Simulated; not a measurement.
# H_i (4-fold void) (+1) in a 54-atom cell of MgS (F-43m)

One charge state (+1) of a hydrogen interstitial in MgS (F-43m), run in a cell of 54 host atoms with 1 H put in.

Method: plane-wave PAW DFT, r2SCAN; relaxation and single points of a defect supercell at fixed charge in a uniform background.

## (1) The starting structure

The cell holds 55 atoms: 27 Mg, 27 S and 1 H. Its edges and angles: a = 12.011 Å, b = 12.011 Å, c = 12.011 Å, α = 60.0°, β = 60.0°, γ = 60.0°. It derives from MgS (space group F-43m). Nearest the centre at fractional (0.250, 0.250, 0.917): H55 at 0.00 Å, Mg25 at 2.45 Å, Mg7 at 2.45 Å, Mg19 at 2.45 Å, Mg29 at 2.45 Å, S8 at 2.83 Å, S20 at 2.83 Å, S2 at 2.83 Å. The cell carries charge +1.

As a file:

```xyz
55
Lattice="0.0000 8.4929 8.4929 8.4929 0.0000 8.4929 8.4929 8.4929 0.0000" Properties=species:S:1:pos:R:3 pbc="T T T"
Mg    0.0000    0.0000    0.0000
S     1.4155    1.4155    1.4155
Mg    2.8310    2.8310    0.0000
S     4.2465    4.2465    1.4155
Mg    5.6620    5.6620    0.0000
S     7.0774    7.0774    1.4155
Mg    2.8310    0.0000    2.8310
S     4.2465    1.4155    4.2465
Mg    5.6620    2.8310    2.8310
S     7.0774    4.2465    4.2465
Mg    8.4929    5.6620    2.8310
S     9.9084    7.0774    4.2465
Mg    5.6620    0.0000    5.6620
S     7.0774    1.4155    7.0774
Mg    8.4929    2.8310    5.6620
S     9.9084    4.2465    7.0774
Mg   11.3239    5.6620    5.6620
S    12.7394    7.0774    7.0774
Mg    0.0000    2.8310    2.8310
S     1.4155    4.2465    4.2465
Mg    2.8310    5.6620    2.8310
S     4.2465    7.0774    4.2465
Mg    5.6620    8.4929    2.8310
S     7.0774    9.9084    4.2465
Mg    2.8310    2.8310    5.6620
S     4.2465    4.2465    7.0774
Mg    5.6620    5.6620    5.6620
S     7.0774    7.0774    7.0774
Mg    8.4929    8.4929    5.6620
S     9.9084    9.9084    7.0774
Mg    5.6620    2.8310    8.4929
S     7.0774    4.2465    9.9084
Mg    8.4929    5.6620    8.4929
S     9.9084    7.0774    9.9084
Mg   11.3239    8.4929    8.4929
S    12.7394    9.9084    9.9084
Mg    0.0000    5.6620    5.6620
S     1.4155    7.0774    7.0774
Mg    2.8310    8.4929    5.6620
S     4.2465    9.9084    7.0774
Mg    5.6620   11.3239    5.6620
S     7.0774   12.7394    7.0774
Mg    2.8310    5.6620    8.4929
S     4.2465    7.0774    9.9084
Mg    5.6620    8.4929    8.4929
S     7.0774    9.9084    9.9084
Mg    8.4929   11.3239    8.4929
S     9.9084   12.7394    9.9084
Mg    5.6620    5.6620   11.3239
S     7.0774    7.0774   12.7394
Mg    8.4929    8.4929   11.3239
S     9.9084    9.9084   12.7394
Mg   11.3239   11.3239   11.3239
S    12.7394   12.7394   12.7394
H     9.9084    9.9084    4.2465
```

The host's dielectric constants go in as inputs: 4.14 for the electrons alone, 6.69 with the ions, from a response run on this crystal (DFPT, PBEsol) at that run's own cell.

The cell's shortest repeat is 12.0 Å.

## (2) Geometry, r2SCAN

Each atom starts 0.03 Å or so off its site in a random direction: a symmetric start keeps its symmetry, and would miss off-centre moves and Jahn–Teller distortions. Forces are taken at the zone centre alone. The cell holds 1 electron fewer than the neutral one, with a uniform background that keeps it neutral on the whole.

qp1.relax_smeared/input.yaml

```yaml
crystal:
  lattice:
    - [0.0, 2.83097663, 2.83097663]
    - [2.83097663, 0.0, 2.83097663]
    - [2.83097663, 2.83097663, 0.0]
  atoms:
    - { symbol: Mg, position: [0.0, 0.0, 0.0] }
    - { symbol: S, position: [0.25, 0.25, 0.25] }
  supercell: [3, 3, 3]
  defects: [{ interstitial: { symbol: H, position: [0.25, 0.25, 0.916667] } }]
total_charge: 1
basis:
  ecutwfc: 500
  xc_grid: 2
hamiltonian:
  xc: r2scan
kpoints:
  mp_grid: { grid: [1, 1, 1] }
scf:
  occupations: { method: fermi_dirac, width: 0.01 }
  max_iter: 60
output:
  forces: true
  charged_corrections: { epsilon: 4.14, static_epsilon: 6.69 }
relax:
  f_tol: 0.01
  max_steps: 80
  random_displacement: { amplitude: 0.03, seed: 7 }
checkpoint:
  write: "../qp1.relax_smeared.run"
  compress: false
  write_wavefunctions: true
  write_every: 100000
```

Command:

```console
dft run input.yaml --threads 4 --pin off --max-ram 7536MiB --backend cpu --events-out ev --progress --plain --runs-dir out
```

Numbers of over 12 decimals in the logs are rounded to 6 here.

The program printed:

```text
[... repeated set-up lines and file paths are left out, and long positions are rounded to six places ...]
Engine: dft, x86_64-unknown-linux-gnu
Pseudopotentials: kind: paw
Pseudopotential: Mg, paw, valence charge 10, recommended cutoff 500 eV (meta_gga), Mg.paw
Pseudopotential: S, paw, valence charge 6, recommended cutoff 500 eV (meta_gga), S.paw
Pseudopotential: H, paw, valence charge 1, recommended cutoff 500 eV (meta_gga), H.paw
Functional definition: r2SCAN
  parameter k0 = 0.174
  parameter k1 = 0.065
  parameter a1 = 4.9479
  exchange = r2scan_x(k0 = k0, k1 = k1, a1 = a1)
  correlation = r2scan_c
Crystal: 55 atoms, lattice volume = 1225.188 Å³
Basis set: ecut = 500 eV, 30923 PW (Γ), exchange–correlation on 180×180×180 points (8 copies of the dense FFT grid, shifted against one another)
Bands: 271, of which v1, the nominal top of the filled ones, is band 216 counted from 1 (215 counted from 0)
Symmetry: 1 space group operations
k-points: 1
Non-local potential: Mg, projectors of the file, l = 0: 3, l = 1: 2, l = 2: 1
Non-local potential: S, projectors of the file, l = 0: 2, l = 1: 2, l = 2: 2
Non-local potential: H, projectors of the file, l = 0: 2, l = 1: 1
PAW form: soft (Blöchl's): semilocal exchange-correlation on the pseudo side does not see the compensation charge
PAW frozen core: Mg, regenerated for the run's functional (the file was generated under x = pbe(κ = 0.804, μ = 0.219515), c = pbe(β = 0.066725))
PAW frozen core: S, regenerated for the run's functional (the file was generated under x = pbe(κ = 0.804, μ = 0.219515), c = pbe(β = 0.066725))
PAW one-centre angular grid: Mg, 302 points (default); XC on 224 Gauss nodes
PAW one-centre angular grid: S, 302 points (default); XC on 160 Gauss nodes
PAW one-centre angular grid: H, 302 points (default); XC on 160 Gauss nodes
Initial density: superposition of atomic densities (neutral atoms scaled as one to the charged cell's electrons: chi_scale 0, normalization atom), corrected by the library's trained network
Initial wavefunctions: pseudopotential atomic-orbital guess
Functional: x = r2scan, c = r2scan; τ floored in thin density (d = 2e-4 eV/Å³)
SCF iter   1: F=—  HF=-76574.103652 eV  |F-HF|=—  |Δ(HF+E_count)|=         —  Δρ=1.64e-2  dr2=6.69e0  dr2_τ=2.36e-1  ethr=1.77e-3  ⟨swp⟩=6.0  Hψ=1009  notcnv=0  defer=21
preconditioner: auto → Resta (q_TF=auto, 2.293 Å⁻¹)  ε∞=3.2  [insulator: Δε(μ)=1.768 eV  Ē_g=10.516 eV  σ=0.010 eV  W_gap=1.00  n_scr=258 (ndim 8)  ℏωp=15.6 eV  f_vac=0.020  D(μ)=0.00/eV (n_scr^D=0)  ε∞_Penn≈3.2]
SCF iter   2: F=—  HF=-76573.098221 eV  |F-HF|=—  |Δ(HF+E_count)|=    1.01e0  Δρ=6.01e-3  dr2=7.96e-1  dr2_τ=5.66e-3  ethr=1.55e-3  ⟨swp⟩=3.0  Hψ=408  notcnv=0  defer=47
SCF iter   3: F=—  HF=-76573.234059 eV  |F-HF|=—  |Δ(HF+E_count)|=   1.36e-1  Δρ=1.49e-2  dr2=7.52e0  dr2_τ=4.83e-2  ethr=1.84e-4  ⟨swp⟩=3.0  Hψ=405  notcnv=0  defer=48  recentre
SCF iter   4: F=—  HF=-76573.133987 eV  |F-HF|=—  |Δ(HF+E_count)|=   1.00e-1  Δρ=4.89e-3  dr2=8.68e-1  dr2_τ=4.49e-3  ethr=1.84e-4  ⟨swp⟩=4.0  Hψ=319  notcnv=0  defer=48
SCF iter   5: F=—  HF=-76573.057279 eV  |F-HF|=—  |Δ(HF+E_count)|=   7.67e-2  Δρ=3.79e-3  dr2=5.74e-1  dr2_τ=2.59e-3  ethr=1.84e-4  ⟨swp⟩=2.0  Hψ=320  notcnv=0  defer=47
SCF iter   6: F=—  HF=-76572.991574 eV  |F-HF|=—  |Δ(HF+E_count)|=   6.57e-2  Δρ=2.96e-3  dr2=3.34e-1  dr2_τ=1.56e-3  ethr=1.33e-4  ⟨swp⟩=2.0  Hψ=228  notcnv=0  defer=47
SCF iter   7: F=—  HF=-76572.953951 eV  |F-HF|=—  |Δ(HF+E_count)|=   3.76e-2  Δρ=8.24e-4  dr2=2.77e-2  dr2_τ=1.58e-4  ethr=7.72e-5  ⟨swp⟩=3.0  Hψ=320  notcnv=0  defer=47
SCF iter   8: F=—  HF=-76572.954433 eV  |F-HF|=—  |Δ(HF+E_count)|=   4.82e-4  Δρ=1.63e-3  dr2=9.82e-2  dr2_τ=4.74e-4  ethr=6.40e-6  ⟨swp⟩=2.0  Hψ=231  notcnv=0  defer=47
SCF iter   9: F=—  HF=-76572.956008 eV  |F-HF|=—  |Δ(HF+E_count)|=   1.58e-3  Δρ=1.67e-3  dr2=9.72e-2  dr2_τ=4.32e-4  ethr=6.40e-6  ⟨swp⟩=2.0  Hψ=225  notcnv=0  defer=47
SCF iter  10: F=—  HF=-76572.954207 eV  |F-HF|=—  |Δ(HF+E_count)|=   1.80e-3  Δρ=1.68e-3  dr2=1.04e-1  dr2_τ=5.93e-4  ethr=6.40e-6  ⟨swp⟩=2.0  Hψ=309  notcnv=0  defer=47
SCF iter  11: F=—  HF=-76572.953016 eV  |F-HF|=—  |Δ(HF+E_count)|=   1.19e-3  Δρ=5.78e-4  dr2=1.16e-2  dr2_τ=4.62e-5  ethr=6.40e-6  ⟨swp⟩=2.0  Hψ=313  notcnv=0  defer=47
SCF iter  12: F=—  HF=-76572.953272 eV  |F-HF|=—  |Δ(HF+E_count)|=   2.56e-4  Δρ=5.55e-4  dr2=1.10e-2  dr2_τ=6.10e-5  ethr=2.69e-6  ⟨swp⟩=2.0  Hψ=306  notcnv=0  defer=47
SCF iter  13: F=—  HF=-76572.953154 eV  |F-HF|=—  |Δ(HF+E_count)|=   1.18e-4  Δρ=3.86e-4  dr2=5.19e-3  dr2_τ=1.80e-5  ethr=2.56e-6  ⟨swp⟩=2.0  Hψ=225  notcnv=0  defer=47
SCF iter  14: F=—  HF=-76572.953103 eV  |F-HF|=—  |Δ(HF+E_count)|=   5.15e-5  Δρ=2.47e-4  dr2=2.26e-3  dr2_τ=1.28e-5  ethr=1.20e-6  ⟨swp⟩=1.0  Hψ=224  notcnv=0  defer=47
SCF iter  15: F=—  HF=-76572.953889 eV  |F-HF|=—  |Δ(HF+E_count)|=   7.86e-4  Δρ=2.24e-4  dr2=1.82e-3  dr2_τ=6.02e-6  ethr=5.23e-7  ⟨swp⟩=2.0  Hψ=272  notcnv=0  defer=47
SCF iter  16: F=-76572.953865 eV  HF=-76572.953863 eV  |F-HF|=1.78e-6  |Δ(HF+E_count)|=   2.55e-5  Δρ=4.05e-6  dr2=1.02e-6  dr2_τ=2.22e-7  ethr=5.79e-10  ⟨swp⟩=3.0  Hψ=744  notcnv=0
SCF 1 converged in 16 iterations: F = -76572.953865 eV  dr2 = 1.02e-6
  greatest PAW one-centre occupation: 1.000 electrons in one spin orbital (limit 2), on the Mg atom at site 22 (counted from 0), in its partial waves of l = 0
relax step   1: F+E_penalty+E_count = -76572.95386523 eV  Δ(F+E_penalty+E_count) = +0.000e0 eV  max|allowed force component| = 4.362e-1 eV/Å  Δτ_max = 0.0000 Å  (16 SCF iters, dr2 threshold 2.50e-6 eV, accepted)
[... the SCF cycles and remarks between the steps are left out from here to the last step ...]
relax step   2: F+E_penalty+E_count = -76573.28682430 eV  Δ(F+E_penalty+E_count) = -3.330e-1 eV  max|allowed force component| = 5.864e-1 eV/Å  Δτ_max = 0.1825 Å  (9 SCF iters, dr2 threshold 1.19e-5 eV, accepted)
relax step   3: F+E_penalty+E_count = -76573.54584420 eV  Δ(F+E_penalty+E_count) = -2.590e-1 eV  max|allowed force component| = 1.124e0 eV/Å  Δτ_max = 0.1984 Å  (6 SCF iters, dr2 threshold 2.15e-5 eV, accepted)
relax step   4: F+E_penalty+E_count = -76573.89257071 eV  Δ(F+E_penalty+E_count) = -3.467e-1 eV  max|allowed force component| = 1.784e0 eV/Å  Δτ_max = 0.1952 Å  (5 SCF iters, dr2 threshold 1.00e-4 eV, accepted)
relax step   5: F+E_penalty+E_count = -76574.19770665 eV  Δ(F+E_penalty+E_count) = -3.051e-1 eV  max|allowed force component| = 2.154e0 eV/Å  Δτ_max = 0.1829 Å  (5 SCF iters, dr2 threshold 1.00e-4 eV, accepted)
[...]
relax step   9: F+E_penalty+E_count = -76576.16687159 eV  Δ(F+E_penalty+E_count) = -6.396e-2 eV  max|allowed force component| = 4.313e-1 eV/Å  Δτ_max = 0.1941 Å  (5 SCF iters, dr2 threshold 3.48e-5 eV, accepted)
relax step  10: F+E_penalty+E_count = -76576.19320214 eV  Δ(F+E_penalty+E_count) = -2.633e-2 eV  max|allowed force component| = 2.754e-1 eV/Å  Δτ_max = 0.2000 Å  (5 SCF iters, dr2 threshold 6.22e-5 eV, accepted)
relax step  11: F+E_penalty+E_count = -76576.21348050 eV  Δ(F+E_penalty+E_count) = -2.028e-2 eV  max|allowed force component| = 2.212e-1 eV/Å  Δτ_max = 0.1951 Å  (4 SCF iters, dr2 threshold 2.54e-5 eV, accepted)
relax step  12: F+E_penalty+E_count = -76576.24009235 eV  Δ(F+E_penalty+E_count) = -2.661e-2 eV  max|allowed force component| = 1.963e-1 eV/Å  Δτ_max = 0.2000 Å  (5 SCF iters, dr2 threshold 2.00e-5 eV, accepted)
relax step  13: F+E_penalty+E_count = -76576.26007905 eV  Δ(F+E_penalty+E_count) = -1.999e-2 eV  max|allowed force component| = 3.076e-1 eV/Å  Δτ_max = 0.1967 Å  (5 SCF iters, dr2 threshold 2.49e-5 eV, accepted)
relax step  14: F+E_penalty+E_count = -76576.28062060 eV  Δ(F+E_penalty+E_count) = -2.054e-2 eV  max|allowed force component| = 1.330e-1 eV/Å  Δτ_max = 0.2000 Å  (5 SCF iters, dr2 threshold 7.45e-5 eV, accepted)
relax step  15: F+E_penalty+E_count = -76576.26424595 eV  Δ(F+E_penalty+E_count) = +1.637e-2 eV  max|allowed force component| = 2.699e-1 eV/Å  Δτ_max = 0.1990 Å  (5 SCF iters, dr2 threshold 3.31e-6 eV, rejected (line search))
relax step  16: F+E_penalty+E_count = -76576.28891368 eV  Δ(F+E_penalty+E_count) = -8.293e-3 eV  max|allowed force component| = 3.780e-2 eV/Å  Δτ_max = 0.0995 Å  (7 SCF iters, accepted)
relax step  17: F+E_penalty+E_count = -76576.29080485 eV  Δ(F+E_penalty+E_count) = -1.891e-3 eV  max|allowed force component| = 6.675e-3 eV/Å  Δτ_max = 0.0758 Å  (6 SCF iters, dr2 threshold 1.15e-7 eV, accepted)
relax step  18: F+E_penalty+E_count = -76576.29080485 eV  Δ(F+E_penalty+E_count) = -5.399e-9 eV  max|allowed force component| = 6.650e-3 eV/Å  Δτ_max = 0.0000 Å  (2 SCF iters, accepted)
relax step  19: F+E_penalty+E_count = -76576.29095821 eV  Δ(F+E_penalty+E_count) = -1.534e-4 eV  max|allowed force component| = 1.026e-2 eV/Å  Δτ_max = 0.0339 Å  (5 SCF iters, accepted)
relax step  20: F+E_penalty+E_count = -76576.29096719 eV  Δ(F+E_penalty+E_count) = -8.985e-6 eV  max|allowed force component| = 3.806e-3 eV/Å  Δτ_max = 0.0049 Å  (4 SCF iters, dr2 threshold 1.04e-7 eV, accepted)
iter 1 solved again at ethr=1.32e-11 eV; its pass at ethr=3.10e-3 eV (dr2=5.71e-8 eV) is discarded
SCF iter   1: F=—  HF=-76576.290967 eV  |F-HF|=—  |Δ(HF+E_count)|=         —  Δρ=2.19e-6  dr2=5.71e-8  dr2_τ=1.86e-9  ethr=1.32e-11  ⟨swp⟩=1.0  Hψ=753  notcnv=0  defer=45
SCF iter   2: F=-76576.290967 eV  HF=-76576.290967 eV  |F-HF|=1.36e-8  |Δ(HF+E_count)|=   2.53e-8  Δρ=1.34e-6  dr2=2.53e-8  dr2_τ=4.09e-10  ethr=1.32e-11  ⟨swp⟩=3.0  Hψ=666  notcnv=0
SCF 21 converged in 2 iterations: F = -76576.290967 eV  dr2 = 2.53e-8
relax step  21: F+E_penalty+E_count = -76576.29096720 eV  Δ(F+E_penalty+E_count) = -5.690e-9 eV  max|allowed force component| = 3.789e-3 eV/Å  Δτ_max = 0.0000 Å  (2 SCF iters, accepted)
NSCF: frozen V_eff on 1 k-points
the band table was solved once a step of the walk had ended and its energy, with any forces and stress, was formed, with the checks that follow a solve (1126 applications of the Hamiltonian). They found nothing against the state; [...]
iter 1 solved again at ethr=5.86e-12 eV; its pass at ethr=3.10e-3 eV (dr2=2.53e-8 eV) is discarded
SCF iter   1: F=—  HF=-76576.290967 eV  |F-HF|=—  |Δ(HF+E_count)|=         —  Δρ=1.34e-6  dr2=2.53e-8  dr2_τ=4.09e-10  ethr=5.86e-12  ⟨swp⟩=1.0  Hψ=753  notcnv=0
SCF iter   2: F=-76576.290967 eV  HF=-76576.290967 eV  |F-HF|=6.10e-9  |Δ(HF+E_count)|=   9.90e-9  Δρ=8.44e-7  dr2=1.14e-8  dr2_τ=1.63e-10  ethr=5.85e-12  ⟨swp⟩=3.0  Hψ=640  notcnv=0
SCF 22 converged in 2 iterations: F = -76576.290967 eV  dr2 = 1.14e-8
NSCF: frozen V_eff on 1 k-points
the band table was solved once a step of the walk had ended and its energy, with any forces and stress, was formed, with the checks that follow a solve (836 applications of the Hamiltonian). They found nothing against the state; [...]
SCF converged after 2 iterations
Free energy (F): -76576.290967 eV
Harris-Foulkes:  -76576.290967 eV  (|F-HF|=6.10e-9)
Internal energy: -76576.290967 eV  (E = F + TS)
E sigma→0 (E₀):  -76576.290967 eV
Fermi energy:    4.918905 eV
--- Per-component energies (eV) ---
  E_band       = -10454.316506
  E_kinetic    = 4971.799767
  E_local      = -50981.269438  (includes V_loc(G=0)·N_el)
  E_nonlocal   = 3339.721538
  E_hartree    = 18497.470183
  E_xc         = -3243.918265
  E_vxc        = -3662.029198  (∫ρ·V_xc dr)
  E_paw        = -24458.474902  (= ΣΔE_a)
  E_vpaw       = -1309.988567  (= ΣTr[D̂ρ^β])
  E_aug_tail   = -0.000414  (compensation charges beyond the density's cutoff)
  E_vtau       = 192.509075  (kinetic-family band-sum trace: ∫τ·v_τ [+ j·A + Jᵃ·Aᵃ] dr)
  E_ewald      = -24697.948112
  E_core_change = -3.671322  (= ΣΔE_core)
  E_smearing   = -0.000000  (= −TS)
  E_closure    = 0.000000  (closes the sum)
  E_deformation_potential = 10.499257  (in the stress; not in F)
  Σ components = -76576.290967   (vs F -76576.290967, Δ=0.00e0)
--- Forces (eV/Å), atoms counted from 1 ---
  atom   1  Mg     0.00117395    -0.00029728    -0.00037481
  atom   2  S     -0.00004690    -0.00059721     0.00037543
  [... 4 atoms left out ...]
  atom   7  Mg     0.00001680    -0.00073286    -0.00066607
  atom   8  S      0.00098372    -0.00045231    -0.00005972
  [... 3 atoms left out ...]
  atom  12  S      0.00001862     0.00089096    -0.00140757
  [... 6 atoms left out ...]
  atom  19  Mg     0.00069334     0.00000625    -0.00044562
  atom  20  S      0.00101555     0.00007621    -0.00170683
  [... 4 atoms left out ...]
  atom  25  Mg    -0.00025286    -0.00039434    -0.00099649
  [... 3 atoms left out ...]
  atom  29  Mg     0.00148844    -0.00136272    -0.00085174
  atom  30  S      0.00139537    -0.00090180    -0.00033511
  [... 24 atoms left out ...]
  atom  55  H      0.00451855    -0.00407181    -0.00374733
  max |Σ_I F_I| component: 4.19e-2 eV/Å
--- Charged-cell corrections in eV (Makov–Payne, q = +1.000 e, ε = 6.690) ---
  F (periodic)     = -76576.290967  (uncorrected; the corrections below are reported, never added to it)
  E_corr1          = +0.290492  (monopole, q²α_M/2εL)
  F Makov-Payne    = -76576.000475  (F + E_corr1; no measured alignment; for a localised charge, not one spread in a band: unchecked)
  no potential alignment in this run, which stands beside a crystal: run the host's input off dft write-host-input, and read the two finished runs by dft place-levels (neither reads a slab, a wire or a sheet, whose cell leaves a vacuum)
--- Band table (eV) ---
  k-point 0: bands = ["-74.2959", "-73.8746", "-73.8743", "-73.8742", [... 263 left out ...] "11.3621", "11.3922", "11.3923", "11.4003"]
--- Relaxed structure (21 steps of the walk, 20 accepted, 0 SCFs on fresh bases) ---
  F+E_penalty+E_count = -76576.29096720 eV   max|allowed force component| = 3.789e-3 eV/Å
  atoms:
    - { symbol: Mg, position: [-0.001405, 0.000239, 0.003521] }
    - { symbol: S, position: [0.082530, 0.086173, 0.084677] }
    [... 4 atoms left out ...]
    - { symbol: Mg, position: [-0.001360, 0.337204, 0.003570] }
    - { symbol: S, position: [0.083218, 0.419061, 0.085485] }
    [... 3 atoms left out ...]
    - { symbol: S, position: [0.082554, 0.418321, 0.752527] }
    [... 6 atoms left out ...]
    - { symbol: Mg, position: [0.329530, -0.005798, 0.021633] }
    - { symbol: S, position: [0.417439, 0.086363, 0.086156] }
    [... 4 atoms left out ...]
    - { symbol: Mg, position: [0.332126, 0.336696, 0.003110] }
    [... 3 atoms left out ...]
    - { symbol: Mg, position: [0.329578, 0.355222, 0.660585] }
    - { symbol: S, position: [0.417473, 0.419727, 0.752772] }
    [... 24 atoms left out ...]
    - { symbol: H, position: [0.247528, 0.141856, 0.808239] }
```

The job ended after 2.7 min (4 threads of Intel Xeon Platinum 8488C (Sapphire Rapids), shared host; peak memory 2.1 GiB).

Relaxation path:

| step | energy less that of the first step (eV) | largest force component (eV/Å) |
| --- | --- | --- |
| 1 | 0.0000 | 0.4362 |
| 2 | -0.3330 | 0.5864 |
| 3 | -0.5920 | 1.1239 |
| 4 | -0.9387 | 1.7836 |
| 5 | -1.2438 | 2.1539 |
| 6 | -2.0423 | 2.8770 |
| 7 | -2.8662 | 0.6773 |
| 8 | -3.1490 | 0.7458 |
| 9 | -3.2130 | 0.4313 |
| 10 | -3.2393 | 0.2754 |
| 11 | -3.2596 | 0.2212 |
| 12 | -3.2862 | 0.1963 |
| 13 | -3.3062 | 0.3076 |
| 14 | -3.3268 | 0.1330 |
| 15 | -3.3104 | 0.2699 |
| 16 | -3.3350 | 0.0378 |
| 17 | -3.3369 | 0.0067 |
| 18 | -3.3369 | 0.0066 |
| 19 | -3.3371 | 0.0103 |
| 20 | -3.3371 | 0.0038 |
| 21 | -3.3371 | 0.0038 |

Relaxation step 15 was tried and not accepted.

The atoms that moved most (Å, from the sites as typed, ahead of the random displacement, the mean shift of all atoms taken out):

| atom | dx | dy | dz | length |
| --- | --- | --- | --- | --- |
| H55 | -1.842 | -0.938 | -0.938 | 2.270 |
| Mg41 | -0.214 | 0.267 | 0.268 | 0.435 |
| S24 | 0.209 | -0.158 | -0.159 | 0.307 |
| Mg19 | 0.132 | 0.155 | -0.080 | 0.219 |
| Mg29 | 0.132 | -0.080 | 0.155 | 0.219 |
| Mg23 | -0.104 | -0.080 | -0.080 | 0.154 |
| S42 | 0.065 | 0.025 | 0.025 | 0.074 |
| Mg7 | 0.061 | 0.022 | 0.022 | 0.068 |

The largest force component ends at 0.0038 eV/Å, within the tolerance of 0.01 eV/Å. The energy fell by 3.34 eV, counted from the randomly displaced start.

Neighbours of H55 at the end:

| atom | distance (Å) |
| --- | --- |
| S24 | 1.351 |
| Mg23 | 2.629 |
| Mg19 | 2.630 |
| Mg29 | 2.630 |
| S6 | 2.814 |
| S2 | 2.815 |
| S12 | 2.815 |
| Mg11 | 3.379 |
| Mg1 | 3.379 |
| Mg7 | 3.380 |

Among the atoms that came to bonding distance: S24–H55 1.35 Å (from 2.83).

(Part 1 of 2 ends here.)

[Logs are printed without paths, hosts, clocks, repeated set-up lines and the standing remarks that a program may print on its own settings, such as how far it seeks lower states.]

[Hosts, paths, dates, database ids (printed as entryN), source tags and the programs' standing remarks are cut or masked in the printed files.]

[A defect's name tells the site on which it was built; relaxed atoms can leave that site.]

[For some hosts the program warned that the k-mesh of the response run may be too coarse for force constants and the static dielectric constant; such warnings are not shown here.]
